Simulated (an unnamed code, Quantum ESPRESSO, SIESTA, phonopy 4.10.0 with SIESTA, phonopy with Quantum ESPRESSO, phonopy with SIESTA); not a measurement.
# C (C2/m): converging finite-displacement phonons, part 2 of 2

Wanted: convergence of finite-displacement phonons of C (C2/m).

Quantum ESPRESSO 7.5; DFT LDA, scalar-relativistic, plane waves, JTH PAW pseudopotentials (first level; the others are named where they enter).

So far, highest optical zone-centre mode (no LO-TO term) (cm⁻¹): step 5 (from forces to phonons, Quantum ESPRESSO LDA (own cell)) 1604; step 7 (force constants by phonopy, energy shift 0.001 Ry) 1747; step 10 (from forces to phonons, energy shift 0.005 Ry) 1741.

### Step 12. Forces on displaced atoms, energy shift 0.01 Ry

Level of this step: DFT LDA, numerical atomic orbitals (DZ), PseudoDojo norm-conserving pseudopotentials converted to PSML (SIESTA).

Contents of forces.py:

```python
import os
import numpy as np
from ase.io import read, write
from ase.units import Rydberg
from ase.calculators.siesta import Siesta
from ase.calculators.siesta.parameters import Species
from glob import glob

def calculator(label):
    return Siesta(label='siesta', directory=label, command='mpirun -n 4 siesta < PREFIX.fdf > PREFIX.out', xc='PW92', basis_set='DZ',
                  energy_shift=0.01 * Rydberg, mesh_cutoff=800 * Rydberg, spin='non-polarized', pseudo_path=os.path.abspath('pseudo'), symlink_pseudos=True,
                  species=[Species(symbol=e, basis_set='DZ', pseudopotential=e + '.psml') for e in ['C']],
                  fdf_arguments={'kgrid.MonkhorstPack': ['12 0 0 0.0', '0 12 0 0.0', '0 0 8 0.0'], 'SCF.DM.Tolerance': 1e-6, 'MaxSCFIterations': 200, 'SCF.MustConverge': True,
                                 'ElectronicTemperature': '0.01 eV', 'SCF.Mixer.Weight': 0.2, 'SCF.Mixer.History': 8, 'Diag.ParallelOverK': True,
                                 'Grid.CellSampling': ['0.5 0.5 0.0', '0.5 0.0 0.5', '0.0 0.5 0.5']})

forces = []
for name in sorted(glob('POSCAR-*')):
    atoms = read(name, format='vasp')
    atoms.calc = calculator(name.replace('POSCAR', 'disp'))
    forces.append(atoms.get_forces())
    print(name, 'energy', round(atoms.get_potential_energy(), 6), 'eV  largest force', round(float(abs(forces[-1]).max()), 5), 'eV/A', flush=True)
np.save('forces.npy', np.array(forces))
```

Contents of POSCAR:

```
C 
 1.0000000000000000
     2.1157518000000000   -1.2216056000000006   -0.0123691000000001
     2.1157518000000000    1.2216056000000004   -0.0123691000000000
    -1.3926480999999999    0.0000000000000000    3.3119271999999995
 C  
   2
Direct
  0.8334231000000001  0.8334230999999999  0.0002706000000000
  0.1665769000000000  0.1665769000000000  0.9997294000000001
```

Contents of displace.py:

```python
import phonopy
from phonopy.interface.calculator import read_crystal_structure, write_supercells_with_displacements

cell, info = read_crystal_structure('POSCAR', interface_mode='vasp')
ph = phonopy.Phonopy(cell, supercell_matrix=[1, 1, 1], primitive_matrix='P')
ph.generate_displacements(distance=0.02)
write_supercells_with_displacements('vasp', ph.supercell, ph.supercells_with_displacements)
ph.save('phonopy_disp.yaml')
print(len(ph.supercells_with_displacements), 'displaced supercells of', len(ph.supercell), 'atoms')
```

On the command line:

```console
> python displace.py
> python forces.py
```

The program printed:

```text
POSCAR-001 energy -327.358954 eV  largest force 1.17537 eV/A
POSCAR-002 energy -327.358975 eV  largest force 1.13987 eV/A
POSCAR-003 energy -327.367834 eV  largest force 0.51801 eV/A
POSCAR-004 energy -327.367004 eV  largest force 0.52836 eV/A
```

The largest force components lie between 0.52 and 1.2 eV/Å.

### Step 13. Force constants by phonopy, energy shift 0.01 Ry

Contents of phonons.py:

```python
import numpy as np
import phonopy

ph = phonopy.load('phonopy_disp.yaml', produce_fc=False, is_nac=False)
f = np.load('forces.npy')
ph.forces = f - f.mean(axis=1, keepdims=True)
ph.produce_force_constants()
ph.symmetrize_force_constants()
ph.run_qpoints([[0, 0, 0]])
print('THz', np.round(ph.qpoints.frequencies[0], 3))
ph.set_irreps([0, 0, 0], degeneracy_tolerance=0.05)
ph.show_irreps()
```

On the command line:

```console
> python phonons.py
```

The program printed:

```text
THz [-0.    -0.     0.    26.197 52.153 52.154]

-------------------------------
  Irreducible representations
-------------------------------
q-point: [0. 0. 0.]
Point group: 2/m
Point group at q-point: 2/m

Original rotation matrices:

     1         2         3         4
 --------  --------  --------  --------
  1  0  0  -1  0  0   0 -1  0   0  1  0
  0  1  0   0 -1  0  -1  0  0   1  0  0
  0  0  1   0  0 -1   0  0 -1   0  0  1

Transformation matrix:

 0.500  0.500  0.000
-0.500  0.500 -0.000
-0.000 -0.000  1.000

Rotation matrices after transformation matrix:

     E         i        C2        sgh
 --------  --------  --------  --------
  1  0  0  -1  0  0  -1  0  0   1  0  0
  0  1  0   0 -1  0   0  1  0   0 -1  0
  0  0  1   0  0 -1   0  0 -1   0  0  1

Character table:

  1 (  -0.000): Not found. Try adjusting tolerance value in IRREPS.
    ( 3,   0.0) ( 3, 180.0) ( 1, 180.0) ( 1,   0.0)

  4 (  26.197): Ag
    ( 1,   0.0) ( 1,   0.0) ( 1,   0.0) ( 1,   0.0)

  5 (  52.153): Not found. Try adjusting tolerance value in IRREPS.
    ( 2,   0.0) ( 2,   0.0) ( 0,   0.0) ( 0,   0.0)
```

The highest optical mode goes from 1604 cm⁻¹ in the first run to 1740 cm⁻¹ in the same cell.

### Step 14. Side by side: Quantum ESPRESSO LDA JTH PAW 50 (own cell) and SIESTA LDA DZ, shift 0.01 Ry

Modes are paired by rank here, not by symmetry.

Worked out from the results:

```
root-mean-square difference : 110.9 cm⁻¹
largest difference          : 135.6 cm⁻¹
```

Mode numbers are those of the first run; the acoustic modes at Γ are left out. Frequencies side by side, by row:

```csv
q (reciprocal lattice),mode,Quantum ESPRESSO LDA JTH PAW 50 (own cell) (cm⁻¹),"SIESTA LDA DZ, shift 0.01 Ry (cm⁻¹)"
0 0 0,4,886.2,873.8
0 0 0,5,1604,1740
0 0 0,6,1604,1740
```

The largest difference on the solved modes is 135.6 cm⁻¹, 8.5 % of the first level's highest frequency, between 1604 and 1740 cm⁻¹ as paired by rank.

### Step 15. Displaced cells, energy shift 0.02 Ry

Edit forces.py of step 12 so:

```diff
@@ -10,3 +10,3 @@
     return Siesta(label='siesta', directory=label, command='mpirun -n 4 siesta < PREFIX.fdf > PREFIX.out', xc='PW92', basis_set='DZ',
-                  energy_shift=0.01 * Rydberg, mesh_cutoff=800 * Rydberg, spin='non-polarized', pseudo_path=os.path.abspath('pseudo'), symlink_pseudos=True,
+                  energy_shift=0.02 * Rydberg, mesh_cutoff=800 * Rydberg, spin='non-polarized', pseudo_path=os.path.abspath('pseudo'), symlink_pseudos=True,
                   species=[Species(symbol=e, basis_set='DZ', pseudopotential=e + '.psml') for e in ['C']],
```

POSCAR is that of step 12.

displace.py is that of step 12.

On the command line:

```console
> python displace.py
> python forces.py
```

The program printed:

```text
POSCAR-001 energy -327.284182 eV  largest force 1.15497 eV/A
POSCAR-002 energy -327.284202 eV  largest force 1.11855 eV/A
POSCAR-003 energy -327.292302 eV  largest force 0.50812 eV/A
POSCAR-004 energy -327.292788 eV  largest force 0.51927 eV/A
```

The largest force components lie between 0.51 and 1.2 eV/Å.

### Step 16. Force constants by phonopy, energy shift 0.02 Ry

phonons.py is that of step 13.

On the command line:

```console
> python phonons.py
```

The program printed:

```text
THz [-0.    -0.     0.    25.719 51.681 51.682]

-------------------------------
  Irreducible representations
-------------------------------
q-point: [0. 0. 0.]
Point group: 2/m
Point group at q-point: 2/m

Original rotation matrices:

     1         2         3         4
 --------  --------  --------  --------
  1  0  0  -1  0  0   0 -1  0   0  1  0
  0  1  0   0 -1  0  -1  0  0   1  0  0
  0  0  1   0  0 -1   0  0 -1   0  0  1

Transformation matrix:

 0.500  0.500  0.000
-0.500  0.500 -0.000
-0.000 -0.000  1.000

Rotation matrices after transformation matrix:

     E         i        C2        sgh
 --------  --------  --------  --------
  1  0  0  -1  0  0  -1  0  0   1  0  0
  0  1  0   0 -1  0   0  1  0   0 -1  0
  0  0  1   0  0 -1   0  0 -1   0  0  1

Character table:

  1 (  -0.000): Not found. Try adjusting tolerance value in IRREPS.
    ( 3,   0.0) ( 3, 180.0) ( 1, 180.0) ( 1,   0.0)

  4 (  25.719): Ag
    ( 1,   0.0) ( 1,   0.0) ( 1,   0.0) ( 1,   0.0)

  5 (  51.681): Not found. Try adjusting tolerance value in IRREPS.
    ( 2,   0.0) ( 2,   0.0) ( 0,   0.0) ( 0,   0.0)
```

The highest optical mode goes from 1604 cm⁻¹ in the first run to 1724 cm⁻¹ in the same cell.

### Step 17. The two compared: Quantum ESPRESSO LDA JTH PAW 50 (own cell) and SIESTA LDA DZ, shift 0.02 Ry

Modes are paired by rank here, not by symmetry.

Worked out from the results:

```
root-mean-square difference : 99.18 cm⁻¹
largest difference          : 119.9 cm⁻¹
```

Mode numbers are those of the first run; the acoustic modes at Γ are left out. Frequencies side by side, by row:

```csv
q (reciprocal lattice),mode,Quantum ESPRESSO LDA JTH PAW 50 (own cell) (cm⁻¹),"SIESTA LDA DZ, shift 0.02 Ry (cm⁻¹)"
0 0 0,4,886.2,857.9
0 0 0,5,1604,1724
0 0 0,6,1604,1724
```

The largest difference on the solved modes is 119.9 cm⁻¹, 7.5 % of the first level's highest frequency, between 1604 and 1724 cm⁻¹ as paired by rank.

### Step 18. Displaced cells, energy shift 0.05 Ry

Edit forces.py of step 15 so:

```diff
@@ -10,3 +10,3 @@
     return Siesta(label='siesta', directory=label, command='mpirun -n 4 siesta < PREFIX.fdf > PREFIX.out', xc='PW92', basis_set='DZ',
-                  energy_shift=0.02 * Rydberg, mesh_cutoff=800 * Rydberg, spin='non-polarized', pseudo_path=os.path.abspath('pseudo'), symlink_pseudos=True,
+                  energy_shift=0.05 * Rydberg, mesh_cutoff=800 * Rydberg, spin='non-polarized', pseudo_path=os.path.abspath('pseudo'), symlink_pseudos=True,
                   species=[Species(symbol=e, basis_set='DZ', pseudopotential=e + '.psml') for e in ['C']],
```

POSCAR is that of step 15.

displace.py is that of step 15.

On the command line:

```console
> python displace.py
> python forces.py
```

The program printed:

```text
POSCAR-001 energy -326.242275 eV  largest force 1.08303 eV/A
POSCAR-002 energy -326.242296 eV  largest force 1.04836 eV/A
POSCAR-003 energy -326.251054 eV  largest force 0.47619 eV/A
POSCAR-004 energy -326.249183 eV  largest force 0.48677 eV/A
```

The largest force components lie between 0.48 and 1.1 eV/Å.

### Step 19. From forces to phonons, energy shift 0.05 Ry

phonons.py is that of step 16.

On the command line:

```console
> python phonons.py
```

The program printed:

```text
THz [-0.    -0.     0.    24.878 50.037 50.038]

-------------------------------
  Irreducible representations
-------------------------------
q-point: [0. 0. 0.]
Point group: 2/m
Point group at q-point: 2/m

Original rotation matrices:

     1         2         3         4
 --------  --------  --------  --------
  1  0  0  -1  0  0   0 -1  0   0  1  0
  0  1  0   0 -1  0  -1  0  0   1  0  0
  0  0  1   0  0 -1   0  0 -1   0  0  1

Transformation matrix:

 0.500  0.500  0.000
-0.500  0.500 -0.000
-0.000 -0.000  1.000

Rotation matrices after transformation matrix:

     E         i        C2        sgh
 --------  --------  --------  --------
  1  0  0  -1  0  0  -1  0  0   1  0  0
  0  1  0   0 -1  0   0  1  0   0 -1  0
  0  0  1   0  0 -1   0  0 -1   0  0  1

Character table:

  1 (   0.000): Not found. Try adjusting tolerance value in IRREPS.
    ( 3,   0.0) ( 3, 180.0) ( 1, 180.0) ( 1,   0.0)

  4 (  24.878): Ag
    ( 1,   0.0) ( 1,   0.0) ( 1,   0.0) ( 1,   0.0)

  5 (  50.037): Not found. Try adjusting tolerance value in IRREPS.
    ( 2,   0.0) ( 2,   0.0) ( 0,   0.0) ( 0,   0.0)
```

The highest optical mode goes from 1604 cm⁻¹ in the first run to 1669 cm⁻¹ in the same cell.

### Step 20. The two compared: Quantum ESPRESSO LDA JTH PAW 50 (own cell) and SIESTA LDA DZ, shift 0.05 Ry

Modes are paired by rank here, not by symmetry.

Numbers from this step:

* root-mean-square difference: 62.25 cm⁻¹
* largest difference: 65.04 cm⁻¹

Mode numbers are those of the first run; the acoustic modes at Γ are left out. Frequencies side by side, by row:

```csv
q (reciprocal lattice),mode,Quantum ESPRESSO LDA JTH PAW 50 (own cell) (cm⁻¹),"SIESTA LDA DZ, shift 0.05 Ry (cm⁻¹)"
0 0 0,4,886.2,829.8
0 0 0,5,1604,1669
0 0 0,6,1604,1669
```

The largest difference on the solved modes is 65.0 cm⁻¹, 4.1 % of the first level's highest frequency, between 1604 and 1669 cm⁻¹ as paired by rank.

### Step 21. All levels side by side

Results are set side by side.

Optical modes at the zone centre, no LO-TO term. Levels:

```csv
level,volume (Å³/atom),highest (cm⁻¹),median (cm⁻¹),lowest optical (cm⁻¹),imaginary modes
Quantum ESPRESSO LDA JTH PAW 50 (own cell),8.539,1604,1604,886.2,0
"SIESTA LDA DZ, shift 0.001 Ry",8.539,1747,1746,882.6,0
"SIESTA LDA DZ, shift 0.005 Ry",8.539,1741,1741,880.2,0
"SIESTA LDA DZ, shift 0.01 Ry",8.539,1740,1740,873.8,0
"SIESTA LDA DZ, shift 0.02 Ry",8.539,1724,1724,857.9,0
"SIESTA LDA DZ, shift 0.05 Ry",8.539,1669,1669,829.8,0
```

The highest mode spans 1604.2 to 1746.7 cm⁻¹ over the rows.

### Step 22. Results

```
space group after relaxation                                                : C2/m
highest and lowest optical mode, Quantum ESPRESSO LDA JTH PAW 50 (own cell) : 1604 and 886 cm⁻¹
highest and lowest optical mode, SIESTA LDA DZ, shift 0.001 Ry              : 1747 and 883 cm⁻¹
highest and lowest optical mode, SIESTA LDA DZ, shift 0.005 Ry              : 1741 and 880 cm⁻¹
highest and lowest optical mode, SIESTA LDA DZ, shift 0.01 Ry               : 1740 and 874 cm⁻¹
highest and lowest optical mode, SIESTA LDA DZ, shift 0.02 Ry               : 1724 and 858 cm⁻¹
highest and lowest optical mode, SIESTA LDA DZ, shift 0.05 Ry               : 1669 and 830 cm⁻¹
highest optical zone-centre mode (no LO-TO term) (first level)              : 1604 cm⁻¹
```

**Reading.** Beside shift 0.001 Ry, shift 0.005 Ry and shift 0.01 Ry hold all modes within the tolerance of 16 cm⁻¹, while shift 0.05 Ry moves one by 77.6 cm⁻¹. Against the plane-wave reference shift 0.001 Ry misses by 7.3 % of its highest frequency (root mean square), an offset that the series doesn't resolve (program, basis, potentials); shift 0.05 Ry comes nearer, at 3.9 %. With Quantum ESPRESSO LDA the optical modes of C at the zone centre run from 886 to 1604 cm⁻¹, so it is stable at Γ. No row of the table has an imaginary mode at the zone centre; other wavevectors were not solved. All members share one cell. These are harmonic frequencies at zero temperature: anharmonic shifts and linewidths and thermal expansion are left out. The unnamed code's run uses PAW files made for PBE under another functional. The structure comes from a database and need not be the phase that is stable at ambient conditions.

[Host names and launcher messages were left out of these logs when they were recorded.]

[Logs are printed without paths, hosts, clocks, repeated set-up lines and the standing remarks that a program may print on its own settings, such as how far it seeks lower states.]

[Hosts, paths, dates, database ids (printed as entryN), source tags and the programs' standing remarks are cut or masked in the printed files.]
